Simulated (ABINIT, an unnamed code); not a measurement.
# RbBr (Pm-3m): G0W0 with ABINIT, start to end, part 2 of 3

How does a plane-wave GW calculation on RbBr (Pm-3m) run from the first input to the gap?

ABINIT 10.8.3.22 (patched build); LDA and many-body steps on it, plane waves. Known limits of the many-body steps: not at the basis limit; no spin-orbit coupling; coarse k mesh.

So far. Step 2 (Ground state): The gap is indirect, with the least direct gap 0.16 eV higher.

## Step 3: Bands along the symmetry lines

Level of this step: DFT, LDA, plane waves, norm-conserving pseudopotentials (ABINIT).

The cheap functional maps the bands first; the places of the edges decide which points the dearer methods must see.

run.abi reads:

```
acell 3*1.0 Angstrom
rprim 
  4.126077300000 0.000000000000 0.000000000000
  0.000000000000 4.126077300000 0.000000000000
  0.000000000000 0.000000000000 4.126077300000
ntypat 2
znucl 37 35
natom 2
typat 1 2
xred 
  0.000000000000 0.000000000000 0.000000000000
  0.500000000000 0.500000000000 0.500000000000
pp_dirpath "pseudos"
pseudos "Rb.upf, Br.upf"
ecut 18
iscf -2
irdden 1
kptopt 0
nkpt 50
kpt 
  0.00000000 0.00000000 0.00000000
  0.00000000 0.06250000 0.00000000
  0.00000000 0.12500000 0.00000000
  0.00000000 0.18750000 0.00000000
  0.00000000 0.25000000 0.00000000
  0.00000000 0.31250000 0.00000000
  0.00000000 0.37500000 0.00000000
  0.00000000 0.43750000 0.00000000
  0.00000000 0.50000000 0.00000000
  0.06250000 0.50000000 0.00000000
  0.12500000 0.50000000 0.00000000
  0.18750000 0.50000000 0.00000000
  0.25000000 0.50000000 0.00000000
  0.31250000 0.50000000 0.00000000
  0.37500000 0.50000000 0.00000000
  0.43750000 0.50000000 0.00000000
  0.50000000 0.50000000 0.00000000
  0.43750000 0.43750000 0.00000000
  0.37500000 0.37500000 0.00000000
  0.31250000 0.31250000 0.00000000
  0.25000000 0.25000000 0.00000000
  0.18750000 0.18750000 0.00000000
  0.12500000 0.12500000 0.00000000
  0.06250000 0.06250000 0.00000000
  0.00000000 0.00000000 0.00000000
  0.06250000 0.06250000 0.06250000
  0.12500000 0.12500000 0.12500000
  0.18750000 0.18750000 0.18750000
  0.25000000 0.25000000 0.25000000
  0.31250000 0.31250000 0.31250000
  0.37500000 0.37500000 0.37500000
  0.43750000 0.43750000 0.43750000
  0.50000000 0.50000000 0.50000000
  0.43750000 0.50000000 0.43750000
  0.37500000 0.50000000 0.37500000
  0.31250000 0.50000000 0.31250000
  0.25000000 0.50000000 0.25000000
  0.18750000 0.50000000 0.18750000
  0.12500000 0.50000000 0.12500000
  0.06250000 0.50000000 0.06250000
  0.00000000 0.50000000 0.00000000
  0.50000000 0.50000000 0.50000000
  0.50000000 0.50000000 0.43750000
  0.50000000 0.50000000 0.37500000
  0.50000000 0.50000000 0.31250000
  0.50000000 0.50000000 0.25000000
  0.50000000 0.50000000 0.18750000
  0.50000000 0.50000000 0.12500000
  0.50000000 0.50000000 0.06250000
  0.50000000 0.50000000 0.00000000
istwfk *1
nband 15
nbdbuf 2
tolwfr 1e-08
nstep 40
prtwf 0
prtvol 0
indata_prefix "in"
outdata_prefix "out"
tmpdata_prefix "tmp"
```

Command:

```console
$ abinit run.abi > log
```

Numbers of over 12 decimals in the logs are rounded to 6 here.

The program printed:

```text
.Version 10.8.3.22 of ABINIT. v10.8.2 released Aug 2026.

 Symmetries : space group Pm -3 m (#221); Bravais cP (primitive cubic)
[... echo of the input left out ...]
== DATASET  1 ==================================================================
-   mpi_nproc: 1, omp_nthreads: -1 (-1 if OMP is not activated)

--- !DatasetInfo
iteration_state: {dtset: 1, }
dimensions: {natom: 2, nkpt: 50, mband: 15, nsppol: 1, nspinor: 1, nspden: 1, mpw: 1755, }
cutoff_energies: {ecut:  18.0, pawecutdg:  -1.0, }
electrons: {nelect:   1.60000000E+01, charge:   0.00000000E+00, occopt:   1.00000000E+00, tsmear:   1.00000000E-02, }

 Real(R)+Recip(G) space primitive vectors, cartesian coordinates (Bohr,Bohr^-1):
 R(1)=  7.7971561  0.0000000  0.0000000  G(1)=  0.1282519  0.0000000  0.0000000
 R(2)=  0.0000000  7.7971561  0.0000000  G(2)=  0.0000000  0.1282519  0.0000000
 R(3)=  0.0000000  0.0000000  7.7971561  G(3)=  0.0000000  0.0000000  0.1282519
 Unit cell volume ucvol=  4.7403312E+02 bohr^3
 Angles (23,13,12)=  9.00000000E+01  9.00000000E+01  9.00000000E+01 degrees

 getcut: wavevector=  0.0000  0.0000  0.0000  ngfft=  30  30  30
         ecut(hartree)=     18.000   => boxcut(ratio)=   2.01458

--- Pseudopotential description ------------------------------------------------
- Rb Generated using ONCVPSP code by D. R. Hamann
- 37.00000   9.00000  180309                  znucl, zion, pspdat
12 -1012 2 -1 2226                            pspcod,pspxc,lmax,lloc,mmax
     nproj     2     2     2
  pspatm : epsatm=   34.43095479
         --- l  ekb(1:nproj) -->
             0    9.016699   -0.508289
             1    3.217695   -0.387021
             2    1.152608   -1.054299
 pspatm: atomic psp has been read  and splines computed

- Br Generated using ONCVPSP code by D. R. Hamann
- 35.00000   7.00000  180309                  znucl, zion, pspdat
12 -1012 2 -1 1084                            pspcod,pspxc,lmax,lloc,mmax
     nproj     2     2     2
  pspatm : epsatm=   10.24179696
         --- l  ekb(1:nproj) -->
[...]
pspatm: atomic psp has been read  and splines computed

--------------------------------------------------------------------------------

================================================================================
 prteigrs : about to open file out_EIG
 Non-SCF case, kpt    1 (  0.00000  0.00000  0.00000), residuals and eigenvalues=
  2.39E-09  4.89E-09  1.55E-09  2.73E-09  6.38E-09  1.12E-09  2.26E-09  4.02E-09
  5.20E-09  3.50E-09  6.43E-09  1.19E-09  9.57E-09  2.92E-08  3.44E-06
 -9.2222E-01 -4.6889E-01 -3.3326E-01 -3.3326E-01 -3.3326E-01 -8.1143E-03
 -8.1143E-03 -8.1143E-03  1.3270E-01  1.9317E-01  1.9317E-01  3.5873E-01
[...]
Non-SCF case, kpt    2 (  0.00000  0.06250  0.00000), residuals and eigenvalues=
  9.84E-09  1.83E-09  1.20E-09  2.92E-09  8.92E-09  2.26E-09  3.48E-09  9.28E-09
[...]
2.38E-09  4.81E-09  2.63E-09  2.90E-09  7.72E-09  2.24E-09  3.76E-09  8.81E-09
  5.98E-09  1.49E-09  5.69E-09  4.03E-09  9.21E-09  6.43E-09  1.88E-06
[...]
Non-SCF case, kpt   49 (  0.50000  0.50000  0.06250), residuals and eigenvalues=
[...]
Non-SCF case, kpt   50 (  0.50000  0.50000  0.00000), residuals and eigenvalues=
[...]
-9.2066E-01 -4.6187E-01 -3.4532E-01 -3.4532E-01 -3.3007E-01 -4.1899E-02
 -4.1899E-02 -2.2786E-03  1.8122E-01  2.1664E-01  2.8405E-01  2.8405E-01
[...]
--- !ResultsGS
iteration_state: {dtset: 1, }
comment   : Summary of ground state results
lattice_vectors:
- [  7.7971561,   0.0000000,   0.0000000, ]
- [  0.0000000,   7.7971561,   0.0000000, ]
- [  0.0000000,   0.0000000,   7.7971561, ]
lattice_lengths: [   7.79716,    7.79716,    7.79716, ]
lattice_angles: [ 90.000,  90.000,  90.000, ] # degrees, (23, 13, 12)
lattice_volume:   4.7403312E+02
convergence: {deltae:  0.000E+00, res2:  0.000E+00, residm:  9.977E-09, diffor:  0.000E+00, }
etotal    :  -4.30166251E+01
entropy   :   0.00000000E+00
fermie    :  -2.27857839E-03
cartesian_stress_tensor: null
pressure_GPa: null
xred      :
- [  0.0000E+00,   0.0000E+00,   0.0000E+00, Rb]
- [  5.0000E-01,   5.0000E-01,   5.0000E-01, Br]
cartesian_forces: null
force_length_stats: {min: null, max: null, mean: null, }

 Integrated electronic density in atomic spheres:
 ------------------------------------------------
 Atom  Sphere_radius  Integrated_density
[...]
================================================================================

 ----iterations are completed or convergence reached----

 Mean square residual over all n,k,spin=   49.158E-10; max=  99.771E-10
 reduced coordinates (array xred) for    2 atoms
       0.000000000000      0.000000000000      0.000000000000
       0.500000000000      0.500000000000      0.500000000000

 cartesian coordinates (angstrom) at end:
    1      0.000000     0.000000     0.000000
    2      2.063039     2.063039     2.063039
 length scales=  1.889726125908  1.889726125908  1.889726125908 bohr
              =  1.000000000000  1.000000000000  1.000000000000 angstroms
 prteigrs : about to open file out_EIG
 Eigenvalues (hartree) for nkpt=  50  k points:
 kpt#   1, nband= 15, wtk=  1.00000, kpt=  0.0000  0.0000  0.0000 (reduced coord)
[...]
kpt#   2, nband= 15, wtk=  1.00000, kpt=  0.0000  0.0625  0.0000 (reduced coord)
[...]
kpt#   3, nband= 15, wtk=  1.00000, kpt=  0.0000  0.1250  0.0000 (reduced coord)
[...]
kpt#  49, nband= 15, wtk=  1.00000, kpt=  0.5000  0.5000  0.0625 (reduced coord)
  -0.92067   -0.46172   -0.34521   -0.34521   -0.33057   -0.04233   -0.04233   -0.00486
   0.18407    0.22123    0.28376    0.28376    0.37987    0.37987    0.42383
 kpt#  50, nband= 15, wtk=  1.00000, kpt=  0.5000  0.5000  0.0000 (reduced coord)
  -0.92066   -0.46187   -0.34532   -0.34532   -0.33007   -0.04190   -0.04190   -0.00228
   0.18122    0.21664    0.28405    0.28405    0.38126    0.38127    0.42120

== END DATASET(S) ==============================================================
================================================================================

 -outvars: echo values of variables after computation  --------
            nband          15
             nkpt          50
          spgroup         221
 [... the other variables as echoed above ...]

 Calculation completed.
```

This step gave:

```yaml
gap: 3.673 eV
k_of_the_valence_top: 0.5, 0.5, 0
k_of_the_conduction_bottom: 0, 0, 0
least_direct_gap: 3.832 eV
```

The gap is 3.673 eV, as in the run before at this level.

The electronic bands at the labelled points (eV, zero at the top of the highest filled band; v1 is the highest filled band, c1 the lowest empty one):

```csv
point,v4,v3,v2,v1,c1,c2,c3,c4
Γ,-9.01,-0.16,-0.16,-0.16,3.67,5.32,5.32,9.82
halfway,-8.98,-1.12,-0.20,-0.20,5.00,5.78,6.54,9.59
X,-8.96,-1.80,-0.24,-0.24,6.62,6.77,7.34,8.49
halfway,-8.94,-1.45,-0.70,-0.12,5.88,6.43,8.07,8.56
M,-8.92,-1.08,-1.08,0.00,4.99,5.96,7.79,7.79
halfway,-8.96,-1.10,-0.70,-0.16,5.58,6.22,7.34,8.60
Γ,-9.01,-0.16,-0.16,-0.16,3.67,5.32,5.32,9.82
halfway,-9.07,-0.89,-0.78,-0.78,6.53,7.24,7.24,7.74
R,-9.25,-1.38,-1.38,-1.38,7.95,7.95,7.95,9.17
halfway,-9.10,-1.33,-0.87,-0.61,6.47,7.13,7.14,8.73
X,-8.96,-1.80,-0.24,-0.24,6.62,6.77,7.34,8.49
jump to R,-9.25,-1.38,-1.38,-1.38,7.95,7.95,7.95,9.17
halfway,-9.09,-1.23,-1.23,-0.78,6.14,7.54,7.76,7.76
M,-8.92,-1.08,-1.08,0.00,4.99,5.96,7.79,7.79
```

The electronic bands as a text plot (rows in eV, shown from -8.0 to 8.6 only):

```
    8.2 |       ++  ++  ++++            ++ ++ +++     +++++ +
    7.5 |     ++++++  ++++  ++          ++++++  ++++    +++++++++
    6.8 |   ++ +++++          +       +++++++    +++++++++  + +
    6.1 |  + ++    +++++++++++++     +              +        + ++
    5.5 |+++++       +  ++++++ ++++++ ++                      ++
    4.8 |  ++         ++      ++     +                          +
    4.1 |++                     ++ ++
    3.4 |                         +
    2.7 |
    2.0 |
    1.3 |
    0.6 |
   -0.1 |*****************************                ****     **
   -0.8 | **       *************     ********     ******    *** *
   -1.4 |   **** ****** ******             ************** ******
   -2.1 |       *                                        *
   -2.8 |
   -3.5 |
   -4.2 |
   -4.9 |
   -5.6 |
   -6.3 |
   -7.0 |
   -7.7 |
         Γ      X      M          Γ            R        X|R     M
```

## Step 4: Empty states on the mesh, 4×4×4 mesh, 134 bands

The sums over transitions need many empty states on a uniform mesh; this step solves for them.

run.abi reads:

```
acell 3*1.0 Angstrom
rprim 
  4.126077300000 0.000000000000 0.000000000000
  0.000000000000 4.126077300000 0.000000000000
  0.000000000000 0.000000000000 4.126077300000
ntypat 2
znucl 37 35
natom 2
typat 1 2
xred 
  0.000000000000 0.000000000000 0.000000000000
  0.500000000000 0.500000000000 0.500000000000
pp_dirpath "pseudos"
pseudos "Rb.upf, Br.upf"
ecut 18
ngkpt 4 4 4
nshiftk 1
shiftk 0 0 0
kptopt 1
chksymbreak 0
iscf -2
irdden 1
istwfk *1
nband 134
nbdbuf 12
tolwfr 1e-09
nstep 60
prtvol 0
indata_prefix "in"
outdata_prefix "out"
tmpdata_prefix "tmp"
```

Command:

```console
$ abinit run.abi > log
```

The program printed:

```text
.Version 10.8.3.22 of ABINIT. v10.8.2 released Aug 2026.

 Symmetries : space group Pm -3 m (#221); Bravais cP (primitive cubic)
[... echo of the input left out ...]
== DATASET  1 ==================================================================
-   mpi_nproc: 1, omp_nthreads: -1 (-1 if OMP is not activated)

--- !DatasetInfo
iteration_state: {dtset: 1, }
dimensions: {natom: 2, nkpt: 10, mband: 134, nsppol: 1, nspinor: 1, nspden: 1, mpw: 1750, }
cutoff_energies: {ecut:  18.0, pawecutdg:  -1.0, }
electrons: {nelect:   1.60000000E+01, charge:   0.00000000E+00, occopt:   1.00000000E+00, tsmear:   1.00000000E-02, }

 Real(R)+Recip(G) space primitive vectors, cartesian coordinates (Bohr,Bohr^-1):
 R(1)=  7.7971561  0.0000000  0.0000000  G(1)=  0.1282519  0.0000000  0.0000000
 R(2)=  0.0000000  7.7971561  0.0000000  G(2)=  0.0000000  0.1282519  0.0000000
 R(3)=  0.0000000  0.0000000  7.7971561  G(3)=  0.0000000  0.0000000  0.1282519
 Unit cell volume ucvol=  4.7403312E+02 bohr^3
 Angles (23,13,12)=  9.00000000E+01  9.00000000E+01  9.00000000E+01 degrees

 getcut: wavevector=  0.0000  0.0000  0.0000  ngfft=  30  30  30
         ecut(hartree)=     18.000   => boxcut(ratio)=   2.01458

--- Pseudopotential description ------------------------------------------------
- Rb Generated using ONCVPSP code by D. R. Hamann
- 37.00000   9.00000  180309                  znucl, zion, pspdat
12 -1012 2 -1 2226                            pspcod,pspxc,lmax,lloc,mmax
     nproj     2     2     2
  pspatm : epsatm=   34.43095479
         --- l  ekb(1:nproj) -->
             0    9.016699   -0.508289
             1    3.217695   -0.387021
             2    1.152608   -1.054299
 pspatm: atomic psp has been read  and splines computed

- Br Generated using ONCVPSP code by D. R. Hamann
- 35.00000   7.00000  180309                  znucl, zion, pspdat
12 -1012 2 -1 1084                            pspcod,pspxc,lmax,lloc,mmax
     nproj     2     2     2
  pspatm : epsatm=   10.24179696
         --- l  ekb(1:nproj) -->
[...]
pspatm: atomic psp has been read  and splines computed

--------------------------------------------------------------------------------

================================================================================
 prteigrs : about to open file out_EIG
 Non-SCF case, kpt    1 (  0.00000  0.00000  0.00000), residuals and eigenvalues=
  8.23E-10  3.48E-11  3.94E-11  3.73E-11  5.56E-10  2.99E-11  8.04E-11  3.26E-10
  1.97E-11  3.00E-11  8.21E-10  2.28E-11  2.10E-11  5.15E-10  3.92E-11  4.38E-10
  1.92E-11  4.35E-11  6.35E-11  1.30E-11  5.14E-10  8.52E-10  4.72E-11  5.01E-10
[...]
7.59E-05  1.45E-04  2.80E-04  9.99E-05  2.75E-04  1.94E-04
 -9.2222E-01 -4.6889E-01 -3.3326E-01 -3.3326E-01 -3.3326E-01 -8.1143E-03
 -8.1143E-03 -8.1143E-03  1.3270E-01  1.9317E-01  1.9317E-01  3.5873E-01
[...]
2.7901E+00  2.8629E+00  2.9838E+00  2.9851E+00  2.9875E+00  2.9922E+00
  2.9930E+00  2.9944E+00
 prteigrs : prtvol=0 or 1, do not print more k-points.

--- !ResultsGS
iteration_state: {dtset: 1, }
comment   : Summary of ground state results
lattice_vectors:
- [  7.7971561,   0.0000000,   0.0000000, ]
- [  0.0000000,   7.7971561,   0.0000000, ]
- [  0.0000000,   0.0000000,   7.7971561, ]
lattice_lengths: [   7.79716,    7.79716,    7.79716, ]
lattice_angles: [ 90.000,  90.000,  90.000, ] # degrees, (23, 13, 12)
lattice_volume:   4.7403312E+02
convergence: {deltae:  0.000E+00, res2:  0.000E+00, residm:  9.997E-10, diffor:  0.000E+00, }
etotal    :  -4.30166251E+01
entropy   :   0.00000000E+00
fermie    :  -2.27857839E-03
cartesian_stress_tensor: null
pressure_GPa: null
xred      :
- [  0.0000E+00,   0.0000E+00,   0.0000E+00, Rb]
- [  5.0000E-01,   5.0000E-01,   5.0000E-01, Br]
cartesian_forces: null
force_length_stats: {min: null, max: null, mean: null, }

 Integrated electronic density in atomic spheres:
 ------------------------------------------------
 Atom  Sphere_radius  Integrated_density
[...]
================================================================================

 ----iterations are completed or convergence reached----

 Mean square residual over all n,k,spin=   33.775E-11; max=  99.966E-11
 reduced coordinates (array xred) for    2 atoms
       0.000000000000      0.000000000000      0.000000000000
       0.500000000000      0.500000000000      0.500000000000

 cartesian coordinates (angstrom) at end:
    1      0.000000     0.000000     0.000000
    2      2.063039     2.063039     2.063039
 length scales=  1.889726125908  1.889726125908  1.889726125908 bohr
              =  1.000000000000  1.000000000000  1.000000000000 angstroms
 prteigrs : about to open file out_EIG
 Eigenvalues (hartree) for nkpt=  10  k points:
 kpt#   1, nband=134, wtk=  0.01563, kpt=  0.0000  0.0000  0.0000 (reduced coord)
[...]
2.70984    2.71176    2.71176    2.71176    2.71552    2.71552    2.71552    2.77437
   2.77437    2.77437    2.78240    2.78240    2.78240    2.79015    2.79015    2.86293
   2.98384    2.98512    2.98745    2.99216    2.99303    2.99443
 prteigrs : prtvol=0 or 1, do not print more k-points.

== END DATASET(S) ==============================================================
================================================================================

 -outvars: echo values of variables after computation  --------
            nband         134
             nkpt          10
          spgroup         221
 [... the other variables as echoed above ...]

 Calculation completed.
```

Numbers from this step:

```yaml
gap: 3.673 eV
k_of_the_valence_top: 0.5, 0.5, 0
k_of_the_conduction_bottom: 0, 0, 0
least_direct_gap: 3.832 eV
k_points_computed: 10
lowest_point_of_the_top_converged_band_above_the_valence_top: 72.8661 eV
```

On this mesh the gap is 3.673 eV.

## Step 5: Screening, 4×4×4 mesh, 122 bands, screening to 176.9 eV

The RPA dielectric matrix is built and inverted for each q.

This step: RPA screening on LDA, plane waves, norm-conserving pseudopotentials.

Changes to run.abi since step 4:

```diff
@@ -20,10 +20,11 @@
 chksymbreak 0
-iscf -2
-irdden 1
 istwfk *1
-nband 134
-nbdbuf 12
-tolwfr 1e-09
-nstep 60
-prtvol 0
+occopt 1
+irdwfk 1
+optdriver 3
+nband 122
+ecuteps 6.5
+inclvkb 2
+awtr 1
+symchi 1
 indata_prefix "in"
```

Command:

```console
$ abinit run.abi > log
```

The program printed:

```text
.Version 10.8.3.22 of ABINIT. v10.8.2 released Aug 2026.

 Symmetries : space group Pm -3 m (#221); Bravais cP (primitive cubic)
[... echo of the input left out ...]
== DATASET  1 ==================================================================
-   mpi_nproc: 1, omp_nthreads: -1 (-1 if OMP is not activated)

--- !DatasetInfo
iteration_state: {dtset: 1, }
dimensions: {natom: 2, nkpt: 10, mband: 122, nsppol: 1, nspinor: 1, nspden: 1, mpw: 1750, }
cutoff_energies: {ecut:  18.0, pawecutdg:  -1.0, }
electrons: {nelect:   1.60000000E+01, charge:   0.00000000E+00, occopt:   1.00000000E+00, tsmear:   1.00000000E-02, }

 SCREENING: Calculation of the susceptibility and dielectric matrices

 Based on a program developped by R.W. Godby, V. Olevano, G. Onida, and L. Reining.
 Incorporated in ABINIT by V. Olevano, G.-M. Rignanese, and M. Torrent.
.Using double precision arithmetic ; gwpc =  8

[... cell and pseudopotentials left out ...]
--------------------------------------------------------------------------------

 ==== K-mesh for the wavefunctions ====
 Number of points in the irreducible wedge :    10
[... list of points left out ...]
 Together with 48 symmetry operations and time-reversal symmetry
 yields    64 points in the full Brillouin Zone.

 ==== Q-mesh for the screening function ====
 Number of points in the irreducible wedge :    10
[... list of points left out ...]
 Together with 48 symmetry operations and time-reversal symmetry
 yields    64 points in the full Brillouin Zone.

 setmesh: FFT mesh size selected  =    24x   24x   24
          total number of points  =        13824

 vcoul_init : cutoff-mode = AUXILIARY_FUNCTION
 q-points for optical limit:   1
     1)      0.000010    0.000020    0.000030

- screening: taking advantage of time-reversal symmetry
- Maximum band index for partially occupied states nbvw = 8
- Remaining bands to be divided among processors   nbcw = 114
- Number of bands treated by each node ~114

 Number of electrons calculated from density =   16.0000; Expected =   16.0000
 average of density, n =  0.033753
 r_s =    1.9196
 omega_plasma =   17.7219 [eV]

 calculating chi0 at frequencies [eV] :
  1    0.000000E+00    0.000000E+00
  2    0.000000E+00    1.772194E+01

--------------------------------------------------------------------------------
  q-point number  1        q = ( 0.000000, 0.000000, 0.000000) [r.l.u.]
--------------------------------------------------------------------------------
[... chi0 elements left out ...]
 For q-point:  0.000010 0.000020 0.000030
  dielectric constant =   2.8550
  dielectric constant without local fields =   3.3908

  Average fulfillment of the sum rule on Im[epsilon] for q-point    1 :     86.08  [%]
[... wings left out ...]
  q-point number  2        q = ( 0.250000, 0.000000, 0.000000) [r.l.u.]
--------------------------------------------------------------------------------
[... chi0 elements left out ...]
  Average fulfillment of the sum rule on Im[epsilon] for q-point    2 :     94.22  [%]

 [... 8 further q-points ...]
```

This step gave:

* ε∞ with local fields, on this mesh, along the program's q direction: 2.855
* the same without local fields: 3.391
* plasma frequency: 17.72 eV
* plane waves in the screening matrix: 389

Local fields lower ε∞ by 16 %. On a Γ-centred mesh this coarse the value itself is usually too large, while a short band sum pulls it down.

(Part 2 of 3 ends here.)

[Paths, hosts, dates, memory and timing lines, banners, echoed tables and standing remarks are left out of the program output.]

[Logs are printed without paths, hosts, clocks, repeated set-up lines and the standing remarks that a program may print on its own settings, such as how far it seeks lower states.]

[Runs of the session that timed out or met a known fault of the program may be left out.]

[Hosts, paths, dates, database ids (printed as entryN), source tags and the programs' standing remarks are cut or masked in the printed files.]

[G0W0 gaps are taken among the corrected bands and points alone; a level outside them can change the order at an edge.]

[Where the unnamed code stands beside ABINIT at settings called matched, ABINIT's density can come from a denser mesh and the files from another edition; pairs whose starting gaps differed by over 0.03 eV were left out, so agreement reads better than it is.]
